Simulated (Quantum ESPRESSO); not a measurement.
**CaFeAsF: which magnetic order is lowest**

Does CaFeAsF prefer parallel or opposed moments?

Calculated with Quantum ESPRESSO 7.5; PBEsol; plane waves with GBRV 1.5 PBEsol potentials, no spin-orbit coupling.

**1. The starting structure**

The structure is orthorhombic, space group Pmmn (No. 59). The conventional cell has a = 3.933 Å, b = 3.981 Å, c = 9.019 Å, α = 90.00°, β = 90.00°, γ = 90.00°. Nearest to Ca lie 4 F at 2.36 to 2.37 Å and 4 As at 3.21 Å. Fe has 4 As at 2.51 to 2.62 Å and 4 Fe at 2.80 Å nearest. Nearest to As lie 4 Fe at 2.51 to 2.62 Å and 4 Ca at 3.21 Å. Nearest to F lie 4 Ca at 2.36 to 2.37 Å. Farther neighbours and most contacts between anions are not listed.

As a file:

```cif
data_structure
_symmetry_space_group_name_H-M 'P 1'
_symmetry_Int_Tables_number 1
_cell_length_a 3.9333
_cell_length_b 3.9813
_cell_length_c 9.0189
_cell_angle_alpha 90.000
_cell_angle_beta 90.000
_cell_angle_gamma 90.000
_cell_volume 141.23
loop_
_atom_site_label
_atom_site_type_symbol
_atom_site_fract_x
_atom_site_fract_y
_atom_site_fract_z
_atom_site_occupancy
Ca1 Ca 0.50000 0.00000 0.14410 1
Ca2 Ca 0.00000 0.50000 0.85591 1
Fe3 Fe 0.50000 0.50000 0.49186 1
Fe4 Fe 0.00000 0.00000 0.50814 1
As5 As 0.50000 0.00000 0.68090 1
As6 As 0.00000 0.50000 0.31910 1
F7 F 0.50000 0.50000 0.00055 1
F8 F 0.00000 0.00000 0.99945 1
```

The cell comes from Materials Project 2023-11-01, a database of computed structures, and need not be the stable phase.

**2. Run 1 (ferro ++)**

The signs are those of the starting moments on the seeded atoms, the atoms that are given a moment.

pw.in

```
&CONTROL
  calculation = 'scf'
  prefix = 'pwscf'
  outdir = './tmp'
  pseudo_dir = './pseudo'
  disk_io = 'nowf'
/
&SYSTEM
  ibrav = 0
  celldm(1) = 8
  nat = 8
  ntyp = 4
  ecutwfc = 40
  ecutrho = 280
  nbnd = 53
  occupations = 'smearing'
  smearing = 'fd'
  degauss = 0.0110248
  nspin = 2
  starting_magnetization(1) = 0
  starting_magnetization(2) = 0.175
  starting_magnetization(3) = 0
  starting_magnetization(4) = 0
/
&ELECTRONS
  conv_thr = 1.6d-08
  electron_maxstep = 150
  mixing_beta = 0.3
/
ATOMIC_SPECIES
Ca     40.0780 ca_pbesol_v1.uspp.F.UPF
Fe     55.8450 fe_pbesol_v1.5.uspp.F.UPF
As     74.9216 as_pbesol_v1.uspp.F.UPF
F      18.9984 f_pbesol_v1.4.uspp.F.UPF
CELL_PARAMETERS alat
   0.9291159745164    0.0000000000000    0.0000000000000
   0.0000000000000    0.9404401583182    0.0000000000000
   0.0000000000000    0.0000000000000    2.1304106200572
ATOMIC_POSITIONS crystal
Ca      0.5000000000    0.0000000000    0.1440950000
Ca      0.0000000000    0.5000000000    0.8559050000
Fe      0.5000000000    0.5000000000    0.4918570000
Fe      0.0000000000    0.0000000000    0.5081430000
As      0.5000000000    0.0000000000    0.6809000000
As      0.0000000000    0.5000000000    0.3191000000
F       0.5000000000    0.5000000000    0.0005490000
F       0.0000000000    0.0000000000    0.9994510000
K_POINTS automatic
8 8 4 0 0 0
```

On the command line:

```console
OMP_NUM_THREADS=1 mpirun -n 4 pw.x -nk 4 -in pw.in > pw.out
```

What it wrote:

```text
Program PWSCF v.7.5 starts

     Message from routine setup:
     using ibrav=0 with symmetry is DISCOURAGED, use correct ibrav instead

     K-points division:     npool     =       4
     Subspace diagonalization in iterative solution of the eigenvalue problem:

     G-vector sticks info
     --------------------
     sticks:   dense  smooth     PW     G-vecs:    dense   smooth      PW
     Sum        1247     715    217                75433    32627    5405

     Using Slab Decomposition

     bravais-lattice index     =            0
     lattice parameter (alat)  =       8.0000  a.u.
     unit-cell volume          =     953.0910 (a.u.)^3
     number of atoms/cell      =            8
     number of atomic types    =            4
     number of electrons       =        76.00
     number of Kohn-Sham states=           53
     kinetic-energy cutoff     =      40.0000  Ry
     charge density cutoff     =     280.0000  Ry
     scf convergence threshold =      1.6E-08
     mixing beta               =       0.3000
     number of iterations used =            8  plain     mixing
     Exchange-correlation= SLA  PW   PSX  PSC
                           (   1   4  10   8   0   0   0)

     celldm(1)=   8.000000  celldm(2)=   0.000000  celldm(3)=   0.000000
     celldm(4)=   0.000000  celldm(5)=   0.000000  celldm(6)=   0.000000

     crystal axes: (cart. coord. in units of alat)
               a(1) = (   0.929116   0.000000   0.000000 )
               a(2) = (   0.000000   0.940440   0.000000 )
               a(3) = (   0.000000   0.000000   2.130411 )

     reciprocal axes: (cart. coord. in units 2 pi/alat)
               b(1) = (  1.076292  0.000000  0.000000 )
               b(2) = (  0.000000  1.063332  0.000000 )
               b(3) = (  0.000000  0.000000  0.469393 )

     PseudoPot. # 1 for Ca read from file:
     ca_pbesol_v1.uspp.F.UPF
     Pseudo is Ultrasoft + core correction, Zval = 10.0
     Generated by new atomic code, or converted to UPF format
     Using radial grid of  845 points,  6 beta functions with:
                l(1) =   0
                l(2) =   0
                l(3) =   1
                l(4) =   1
                l(5) =   2
                l(6) =   2
     Q(r) pseudized with  8 coefficients,  rinner =    1.500   1.500   1.500
                                                       1.500   1.500

     PseudoPot. # 2 for Fe read from file:
     fe_pbesol_v1.5.uspp.F.UPF
     Pseudo is Ultrasoft + core correction, Zval = 16.0
     Generated by new atomic code, or converted to UPF format
     Using radial grid of  861 points,  6 beta functions with:
                l(1) =   0
                l(2) =   0
                l(3) =   1
                l(4) =   1
                l(5) =   2
                l(6) =   2
     Q(r) pseudized with  8 coefficients,  rinner =    1.000   1.000   1.000
                                                       1.000   1.000

     PseudoPot. # 3 for As read from file:
     as_pbesol_v1.uspp.F.UPF
     Pseudo is Ultrasoft + core correction, Zval =  5.0
     Generated by new atomic code, or converted to UPF format
     Using radial grid of  875 points,  6 beta functions with:
                l(1) =   0
                l(2) =   0
                l(3) =   1
                l(4) =   1
                l(5) =   2
                l(6) =   2
     Q(r) pseudized with  8 coefficients,  rinner =    1.300   1.300   1.300
                                                       1.300   1.300

     PseudoPot. # 4 for F  read from file:
     f_pbesol_v1.4.uspp.F.UPF
     Pseudo is Ultrasoft, Zval =  7.0
     Generated by new atomic code, or converted to UPF format
     Using radial grid of  799 points,  4 beta functions with:
                l(1) =   0
                l(2) =   0
                l(3) =   1
                l(4) =   1
     Q(r) pseudized with  8 coefficients,  rinner =    0.950   0.950   0.950

     atomic species   valence    mass     pseudopotential
     Ca               10.00    40.07800     Ca( 1.00)
     Fe               16.00    55.84500     Fe( 1.00)
     As                5.00    74.92160     As( 1.00)
     F                 7.00    18.99840     F ( 1.00)

     Starting magnetic structure
     atomic species   magnetization
     Ca              0.000
     Fe              0.175
     As              0.000
     F               0.000

      8 Sym. Ops., with inversion, found ( 4 have fractional translation)

   Cartesian axes

     site n.     atom                  positions (alat units)
         1        Ca     tau(   1) = (   0.4645580   0.0000000   0.3069815  )
         2        Ca     tau(   2) = (   0.0000000   0.4702201   1.8234291  )
         3        Fe     tau(   3) = (   0.4645580   0.4702201   1.0478574  )
         4        Fe     tau(   4) = (   0.0000000   0.0000000   1.0825532  )
         5        As     tau(   5) = (   0.4645580   0.0000000   1.4505966  )
         6        As     tau(   6) = (   0.0000000   0.4702201   0.6798140  )
         7        F      tau(   7) = (   0.4645580   0.4702201   0.0011696  )
         8        F      tau(   8) = (   0.0000000   0.0000000   2.1292410  )

     number of k points=    75  Fermi-Dirac smearing, width (Ry)=  0.0110
                       cart. coord. in units 2pi/alat
        k(    1) = (   0.0000000   0.0000000   0.0000000), wk =   0.0039062
        k(    2) = (   0.0000000   0.0000000   0.1173483), wk =   0.0078125
        k(    3) = (   0.0000000   0.0000000  -0.2346965), wk =   0.0039062
        k(    4) = (   0.0000000   0.1329165   0.0000000), wk =   0.0078125
        k(    5) = (   0.0000000   0.1329165   0.1173483), wk =   0.0156250
        [... 70 further k-points ...]

     Dense  grid:    75433 G-vectors     FFT dimensions: (  40,  48,  96)

     Smooth grid:    32627 G-vectors     FFT dimensions: (  30,  32,  72)

     Check: negative core charge=   -0.000015
     Generating pointlists ...
     new r_m :   0.2300 (alat units)  1.8396 (a.u.) for type    1
     new r_m :   0.2445 (alat units)  1.9558 (a.u.) for type    2
     new r_m :   0.2445 (alat units)  1.9558 (a.u.) for type    3
     new r_m :   0.2300 (alat units)  1.8396 (a.u.) for type    4

     Initial potential from superposition of free atoms

     starting charge      73.9892, renormalised to      76.0000
     Starting wfcs are   62 randomized atomic wfcs

     Self-consistent Calculation

     iteration #  1     ecut=    40.00 Ry     beta= 0.30
     Davidson diagonalization with overlap
     ethr =  1.00E-02,  avg # of iterations =  5.3

     total energy              =    -785.32521970 Ry
     estimated scf accuracy    <      95.40561573 Ry

     total magnetization       =     0.37 Bohr mag/cell
     absolute magnetization    =     0.69 Bohr mag/cell

     iteration #  2     ecut=    40.00 Ry     beta= 0.30
     Davidson diagonalization with overlap
     ethr =  1.00E-02,  avg # of iterations =  7.3

     total energy              =    -815.63993303 Ry
     estimated scf accuracy    <     407.86916089 Ry

     total magnetization       =     0.00 Bohr mag/cell
     absolute magnetization    =     0.12 Bohr mag/cell

     iteration #  3     ecut=    40.00 Ry     beta= 0.30
     Davidson diagonalization with overlap
     ethr =  1.00E-02,  avg # of iterations =  7.7

     total energy              =    -827.46964354 Ry
     estimated scf accuracy    <      31.72566198 Ry

     total magnetization       =     2.25 Bohr mag/cell
     absolute magnetization    =     2.48 Bohr mag/cell

     [... further iterations left out ...]

     iteration # 17     ecut=    40.00 Ry     beta= 0.30
     Davidson diagonalization with overlap
     ethr =  9.02E-09,  avg # of iterations =  1.7

     total energy              =    -827.75990775 Ry
     estimated scf accuracy    <       0.00000021 Ry

     total magnetization       =     5.76 Bohr mag/cell
     absolute magnetization    =     6.03 Bohr mag/cell

     iteration # 18     ecut=    40.00 Ry     beta= 0.30
     Davidson diagonalization with overlap
     ethr =  2.81E-10,  avg # of iterations =  4.6

     total energy              =    -827.75990799 Ry
     estimated scf accuracy    <       0.00000062 Ry

     total magnetization       =     5.76 Bohr mag/cell
     absolute magnetization    =     6.04 Bohr mag/cell

     iteration # 19     ecut=    40.00 Ry     beta= 0.30
     Davidson diagonalization with overlap
     ethr =  2.81E-10,  avg # of iterations =  3.0

     total energy              =    -827.75990829 Ry
     estimated scf accuracy    <       0.00000005 Ry

     total magnetization       =     5.76 Bohr mag/cell
     absolute magnetization    =     6.04 Bohr mag/cell

     iteration # 20     ecut=    40.00 Ry     beta= 0.30
     Davidson diagonalization with overlap
     ethr =  6.17E-11,  avg # of iterations =  2.4

     Magnetic moment per site  (integrated on atomic sphere of radius R)
     atom   1 (R=0.230)  charge=  7.5913  magn=  0.0061
     atom   2 (R=0.230)  charge=  7.5913  magn=  0.0061
     atom   3 (R=0.244)  charge= 14.2900  magn=  2.7607
     atom   4 (R=0.244)  charge= 14.2900  magn=  2.7607
     atom   5 (R=0.244)  charge=  2.8294  magn= -0.0110
     atom   6 (R=0.244)  charge=  2.8294  magn= -0.0110
     atom   7 (R=0.230)  charge=  7.0632  magn=  0.0044
     atom   8 (R=0.230)  charge=  7.0632  magn=  0.0044

     End of self-consistent calculation

     Number of k-points >= 100: set verbosity='high' to print the bands.

     the Fermi energy is     8.8035 ev

!    total energy              =    -827.75990833 Ry
     estimated scf accuracy    <          2.3E-09 Ry
     smearing contrib. (-TS)   =      -0.02539677 Ry
     internal energy E=F+TS    =    -827.73451156 Ry

     The total energy is F=E-TS. E is the sum of the following terms:
     one-electron contribution =    -523.28031845 Ry
     hartree contribution      =     290.01465343 Ry
     xc contribution           =    -162.38146117 Ry
     ewald contribution        =    -432.08738537 Ry

     total magnetization       =     5.76 Bohr mag/cell
     absolute magnetization    =     6.04 Bohr mag/cell

     convergence has been achieved in  20 iterations

=------------------------------------------------------------------------------=
   JOB DONE.
=------------------------------------------------------------------------------=
```

Elapsed: 5.3 min, on 4 MPI ranks of Arm Neoverse V2, shared host; peak memory 1.1 GiB.

Spin moment in the atom's sphere by atom:

| atom | spin moment in the atom's sphere (μB) |
| --- | --- |
| Ca1 | 0.01 |
| Ca2 | 0.01 |
| Fe3 | 2.76 |
| Fe4 | 2.76 |
| As5 | -0.01 |
| As6 | -0.01 |
| F7 | 0.00 |
| F8 | 0.00 |

This step gave:

| Quantity | Value |
| --- | --- |
| smearing term TS | 0.3455 eV |
| magnetization | 5.759 μB |
| absolute magnetization | 6.037 μB |
| final state | ferromagnetic |

[end of part 1 of 2]

[Logs and program files are shortened in this print: banners, set-up blocks, solver, clock and traceback lines can be left out without a mark of their own.]

[Logs are printed without paths, hosts, clocks, repeated set-up lines and the standing remarks that a program may print on its own settings, such as how far it seeks lower states.]

[Hosts, paths, dates, database ids (printed as entryN), source tags and the programs' standing remarks are cut or masked in the printed files.]

[Where a cell is said to come from a database of computed structures, the database is the Materials Project.]
